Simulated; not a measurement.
# Charge state −1 of V_Br (site 2) in BaBr2 (Pnma), part 2 of 2

How does the lattice of BaBr2 (Pnma) respond to V_Br (site 2) at charge −1, and which states lie at the filling edge? The model is a cell of 72 host atoms with 1 Br taken out.

Plane-wave PAW DFT, PBEsol; relaxation and single points of a defect supercell at fixed charge in a uniform background.

So far: Starting point; Geometry, PBEsol.

**3. Single point**

Level of this step: plane-wave PAW DFT, PBEsol; single point of a charged defect supercell on the structure relaxed with PBEsol; PAW set soft_1.

The relaxed structure is kept and the sampling changed to a 2×2×2 shifted mesh. This run also reports how far each state near the gap is spread, and the spin density at the nuclei.

The sampling is now a 2×2×2 shifted mesh.

qm1_M2.point/input.yaml

```yaml
crystal:
  checkpoint: "../qm1_M2.relax.run"
  host: checkpoint
total_charge: -1
basis:
  ecutwfc: 420
  xc_grid: 2
hamiltonian:
  xc: pbesol
  pseudopotentials: { kind: paw, paw: { folder: soft_1 }, xc_functional: pbe }
kpoints:
  mp_grid: { grid: [2, 2, 2], shift: [0.5, 0.5, 0.5] }
magnetization:
  spin_polarized: true
  initial_magnetization: 2
  spin_locking: { lock_magnetization: hard }
scf:
  occupations: { method: fermi_dirac, width: 0.01 }
  max_iter: 100
output:
  forces: true
  eigenvalues: true
  charged_corrections:
    epsilon: [3.83, 3.85, 3.88]
    static_epsilon: [11.3, 10.17, 11.19]
    defect_position: [0.513939, 0.416667, 0.169178]
  eigenstates: { localisation: true }
  populations: true
  efg: {}
checkpoint:
  read: "../qm1_M2.relax.run"
  write: "../qm1_M2.point.run"
  compress: false
  write_wavefunctions: false
  write_every: 100000
```

The run is started by

```bash
$ dft run input.yaml --threads 8 --pin off --max-ram 15073MiB --backend cpu --events-out ev --progress --plain --runs-dir out
```

Numbers of over 12 decimals in the logs are rounded to 6 here.

What it wrote:

```text
[...]
crystal.checkpoint: the structure is that of <dir>, a `relax` run, at its step 4: its result, under pbesol at a charge of -1 e; 71 atoms read, 0 with a starting moment; crystal.structure_sha256 for this input is
Ba: output.efg is read without spin–orbit coupling, which moves field gradients at and beside such atoms by some per cent and up to a factor of two; PAW files take it under magnetization.noncollinear and magnetization.spin_orbit
[...]
Crystal: 71 atoms, lattice volume = 2357.899 Å³
Basis set: ecut = 420 eV, 46151 PW (Γ), exchange–correlation on 240×200×144 points (8 copies of the dense FFT grid, shifted against one another)
Bands: 357, of which v1, the nominal top of the filled ones, is band 285 counted from 1 (284 counted from 0)
Symmetry: 1 space group operations
[...]
k-points: 4 of 8 (time reversal used)
[...]
Starting moments: Σ|m| = 2 μB on 71 of 71 sites; this step starts from the density that it was given
[...]
SCF iter   6: F=-269470.485155 eV  HF=-269470.485155 eV  |F-HF|=2.39e-9  |Δ(HF+E_count)|=   9.97e-8  Δρ=2.23e-7 (↑2.23e-7 ↓2.11e-7)  dr2=5.65e-9  dr2_m=3.36e-10  M=2.000 μB ∫|m|=2.095 μB  ethr=1.75e-11  ⟨swp⟩=7.5  Hψ=10517  notcnv=0
SCF 1 converged in 6 iterations: F = -269470.485155 eV  dr2 = 5.65e-9
[...]
SCF converged after 6 iterations
Stability checked in part: among states of this total moment the steps that led to this state did not find it unstable. No probe was made; neither looks for a lower state of another moment (fixed_total_moment; see scf.lower_state_search)
Magnetization: 2.0000 μB (286.0000 up, 284.0000 down)
Absolute magnetization: 2.1043 μB (∫|ρ↑−ρ↓|, with the PAW one-centre terms)
[...]
Per-site moments (μB) at R_I (Å): [(0.012140, 1.308502), (0.039731, 1.306714), (0.012932, 1.310483), [... 68 left out ...]
Free energy (F): -269470.485155 eV
[...]
Internal energy: -269470.485154 eV  (E = F + TS)
E sigma→0 (E₀):  -269470.485155 eV
Entropy (-TS):   -0.000001 eV (-0.000 meV/atom)
Fermi energy:    8.608589 (↑ 8.766592, ↓ 6.420754) eV
[...]
--- Forces (eV/Å), atoms counted from 1 ---
  atom   1  Ba    -0.01931396    -0.00438368     0.01069698
  atom   2  Ba     0.00234730     0.00292548    -0.00221718
  [... 8 atoms left out ...]
  atom  11  Br     0.01386064     0.00426533    -0.00015109
  [... 2 atoms left out ...]
  atom  14  Ba     0.01532140    -0.00170300     0.00141304
  [... 7 atoms left out ...]
  atom  22  Br     0.00630800    -0.00388291    -0.00522503
  atom  23  Br     0.01121552     0.00322226     0.00053325
  [... 16 atoms left out ...]
  atom  40  Ba    -0.00620035    -0.00403447    -0.00444396
  [... 4 atoms left out ...]
  atom  45  Br    -0.00704884     0.00124270     0.00137309
  [... 3 atoms left out ...]
  atom  49  Ba    -0.01185707    -0.00512251     0.00640471
  [... 2 atoms left out ...]
  atom  52  Ba    -0.01604182     0.00181359    -0.00268193
  [... 3 atoms left out ...]
  atom  56  Br    -0.00469827    -0.00618862     0.00556489
  [... 15 atoms left out ...]
  max |Σ_I F_I| component: 1.36e-5 eV/Å
--- PAW observables at the nuclei: V_zz in 10²¹ V/m², potentials from the cell's mean, atoms counted from 1 ---
  [... 2 lines on atoms farther from the defect left out ...]
  atom   2  Ba V_zz =    -5.323959   η = 0.5759   by run symmetry: allowed
            electrostatic potential = -9621.872910 V   contact ρ = 2226491.743514 e/Å³   contact ρ_s (e/Å³): all electrons +1.309576, valence +1.303552
  [... 16 lines on atoms farther from the defect left out ...]
  atom  11  Br V_zz =    +5.309895   η = 0.0163   by run symmetry: allowed
[...]
atom  14  Ba V_zz =    -5.345744   η = 0.5835   by run symmetry: allowed
[...]
atom  22  Br V_zz =    +5.413959   η = 0.0645   by run symmetry: allowed
[...]
atom  23  Br V_zz =    +5.312961   η = 0.0230   by run symmetry: allowed
[...]
atom  40  Ba V_zz =    -4.539315   η = 0.7288   by run symmetry: allowed
[...]
atom  45  Br V_zz =    +4.447658   η = 0.5104   by run symmetry: allowed
[...]
atom  49  Ba V_zz =    +6.202210   η = 0.7337   by run symmetry: allowed
[...]
atom  52  Ba V_zz =    -4.564856   η = 0.7108   by run symmetry: allowed
[...]
atom  56  Br V_zz =    +4.459764   η = 0.4999   by run symmetry: allowed
[...]
F Makov-Payne    = n/a  (the rows are of the electrons' constant alone; dft place-levels tells what screens the charge)
[...]
--- Band table (eV; the first three rows and the last of 8) ---
[...]
[... further k-points left out ...]
--- Löwdin populations: 71 sites ---
  site symbol       q [e]    m [muB]
     0     Ba      8.3858     0.0013
     1     Ba      8.4359     0.0859
  [... 8 atoms left out ...]
    10     Br      7.6789     0.0026
  [... 2 atoms left out ...]
    13     Ba      8.4348     0.0843
  [... 7 atoms left out ...]
    21     Br      7.6801     0.0045
    22     Br      7.6789     0.0026
  [... 16 atoms left out ...]
    39     Ba      8.4055     0.0406
  [... 4 atoms left out ...]
    44     Br      7.6784     0.0040
  [... 3 atoms left out ...]
    48     Ba      8.4424     0.0918
  [... 2 atoms left out ...]
    51     Ba      8.4052     0.0404
  [... 3 atoms left out ...]
    55     Br      7.6784     0.0040
  [... 15 atoms left out ...]
  spilling = 0.013280 (of n_electrons = 570.000000)
```

Wall time 6 min (8 threads of Arm Neoverse V1, shared host); peak memory 9.8 GiB.

Under PBEsol at a 2×2×2 shifted mesh the largest force component on this structure is 0.02 eV/Å.

States next to the filling edge at the first k-point, on the run's own zero (eigenstates.tsv). The participation number counts the atoms that a state is spread over, of 71; bands count from 0.

| spin | band | energy (eV) | occupation | participation | largest share on | share |
| --- | --- | --- | --- | --- | --- | --- |
| down | 278 | 4.163 | 1.00 | 33.5 | Br21 | 0.07 |
| down | 279 | 4.171 | 1.00 | 38.4 | Br58 | 0.05 |
| down | 280 | 4.183 | 1.00 | 35.2 | Br70 | 0.07 |
| down | 281 | 4.201 | 1.00 | 43.8 | Br64 | 0.04 |
| down | 282 | 4.234 | 1.00 | 43.9 | Br12 | 0.04 |
| down | 283 | 4.261 | 1.00 | 38.4 | Br68 | 0.04 |
| down | 284 | 8.577 | 0.00 | 18.0 | Ba49 | 0.12 |
| down | 285 | 8.737 | 0.00 | 55.2 | Ba2 | 0.04 |
| down | 286 | 8.977 | 0.00 | 57.8 | Ba63 | 0.03 |
| down | 287 | 9.090 | 0.00 | 57.9 | Ba52 | 0.03 |
| down | 288 | 9.117 | 0.00 | 56.5 | Ba15 | 0.03 |
| up | 280 | 4.179 | 1.00 | 34.8 | Br70 | 0.07 |
| up | 281 | 4.199 | 1.00 | 43.8 | Br64 | 0.04 |
| up | 282 | 4.230 | 1.00 | 43.7 | Br12 | 0.04 |
| up | 283 | 4.258 | 1.00 | 38.2 | Br68 | 0.04 |
| up | 284 | 7.881 | 1.00 | 11.0 | Ba49 | 0.15 |
| up | 285 | 8.634 | 1.00 | 60.1 | Ba28 | 0.03 |
| up | 286 | 8.902 | 0.00 | 57.3 | Ba52 | 0.03 |
| up | 287 | 9.014 | 0.00 | 45.6 | Ba52 | 0.07 |
| up | 288 | 9.035 | 0.00 | 56.1 | Ba14 | 0.04 |
| up | 289 | 9.062 | 0.00 | 52.8 | Ba60 | 0.04 |
| up | 290 | 9.111 | 0.00 | 37.2 | Ba40 | 0.07 |

Under PBEsol at the first k-point of a 2×2×2 shifted mesh, the highest filled state is spin up, spread over 60 of 71 atoms, and the lowest empty one, 0.06 eV below it, is spin down, spread over 18 of 71 atoms.

Löwdin populations of the atoms near the centre, and their excess over far atoms of the same element, which can also hold differences between inequivalent host sites (the log counts sites from 0):

| atom | distance from the centre (Å) | electrons | excess |
| --- | --- | --- | --- |
| Ba49 | 3.37 | 8.442 | 0.056 |
| Ba2 | 3.39 | 8.436 | 0.050 |
| Ba14 | 3.40 | 8.435 | 0.049 |
| Br56 | 3.70 | 7.678 | -0.001 |
| Br45 | 3.71 | 7.678 | -0.001 |
| Br23 | 3.76 | 7.679 | -0.001 |
| Ba52 | 3.76 | 8.405 | 0.019 |
| Br11 | 3.77 | 7.679 | -0.001 |

The largest moments in the atoms' spheres: Ba49 0.04, Ba2 0.04, Ba14 0.04, Ba40 0.03, Ba52 0.03, Ba3 0.01 μB.

Isotropic hyperfine couplings from the contact spin densities (Fermi contact term with core polarisation, no dipolar part), the largest:

| atom | isotope | distance from the centre (Å) | contact spin density (e/Å³) | A (MHz) |
| --- | --- | --- | --- | --- |
| Ba2 | 137Ba | 3.39 | 1.31 | 48.5 |
| Ba14 | 137Ba | 3.40 | 1.27 | 46.9 |
| Ba49 | 137Ba | 3.37 | 0.994 | 36.8 |
| Br45 | 79Br | 3.71 | 0.437 | 36.4 |
| Br56 | 79Br | 3.70 | 0.430 | 35.8 |
| Br22 | 79Br | 3.90 | 0.383 | 31.9 |
| Br11 | 79Br | 3.77 | 0.364 | 30.3 |
| Br23 | 79Br | 3.76 | 0.361 | 30.1 |
| Br10 | 79Br | 6.30 | 0.223 | 18.6 |
| Br34 | 79Br | 6.30 | 0.221 | 18.4 |

From the caveats of place-levels on the PBEsol run of this state at a 2×2×2 shifted mesh, each cut to its opening words:

- charge −1 (2 μB): it parts from the run at its places by a charge that spreads by about 4.6 Å along one vector (1.7 Å or more is wide), by its potential at epsilon [3.83, 3.85, [...]
- charge −1 (2 μB): its alignment with the host at atomic sites is doubtful: the mean over the far sites moves by -0.0647 eV from their farther parts to their nearer, more than [...]
- charge −1 (2 μB): its displacements don't fall off away from the defect: farther atoms stand 0.024 Å off the host's places
- charge −1 (2 μB): its moments are held at its close (magnetization.spin_locking), by a field of 0.031 eV a Bohr magneton, and its energy and levels are of the state that this [...]

**4. Summary of results**

| Quantity | Value |
| --- | --- |
| charge | −1 |
| total moment | 2.00 μB, locked in the input |
| energy over the lowest state of this charge, uncorrected | 0.22 eV |
| energy gained in the first finished relaxation of this state as set up | 0.28 eV, from the randomly displaced start |
| largest displacement from the ideal sites | 0.06 Å |
| atoms nearest to the centre | Ba 3.37, Ba 3.39, Ba 3.40, Br 3.70, Br 3.71, Br 3.76, Ba 3.76, Br 3.77, Ba 3.77 Å |
| highest filled state at the first k-point | spin up, spread over 60 of 71 atoms |
| lowest empty state at the first k-point | 0.06 eV below it, spin down, spread over 18 of 71 atoms |

In words: At charge −1 the cell relaxes by 0.28 eV from its start (a figure that depends in part on that start) in its first finished relaxation; after the last one (PBEsol) atoms stand up to 0.06 Å from the ideal sites; at the first k-point the highest filled state is spread over 60 of 71 atoms and the lowest empty one lies 0.06 eV below it. place-levels (PBEsol) holds charge −1 at 0 μB (lowest) and 2 μB (0.19 eV over the lowest), and puts (0/−1) at 4.25 eV (with band filling) above the valence top, with a gap of 4.12 eV. Another run of this charge, with another spin or start, lies 0.22 eV lower under PBEsol at a 2×2×2 shifted mesh, so this is not the ground state. The energy fell by 0.281 eV from the randomly displaced start; against the sites as typed, Ba52 ends farthest off, by 0.06 Å, once the mean shift is taken out. Under PBEsol the spin or a carrier reads as spread out; as far as it is, those hyperfine couplings shrink as the cell grows and aren't those of a centre alone. Limits: PBEsol makes the gap too small and tends to spread out bound carriers; spin–orbit coupling, which can matter with heavy atoms, is left out.

[Logs are printed without paths, hosts, clocks, repeated set-up lines and the standing remarks that a program may print on its own settings, such as how far it seeks lower states.]

[Hosts, paths, dates, database ids (printed as entryN), source tags and the programs' standing remarks are cut or masked in the printed files.]

[A defect's name tells the site on which it was built; relaxed atoms can leave that site.]

[For some hosts the program warned that the k-mesh of the response run may be too coarse for force constants and the static dielectric constant; such warnings are not shown here.]
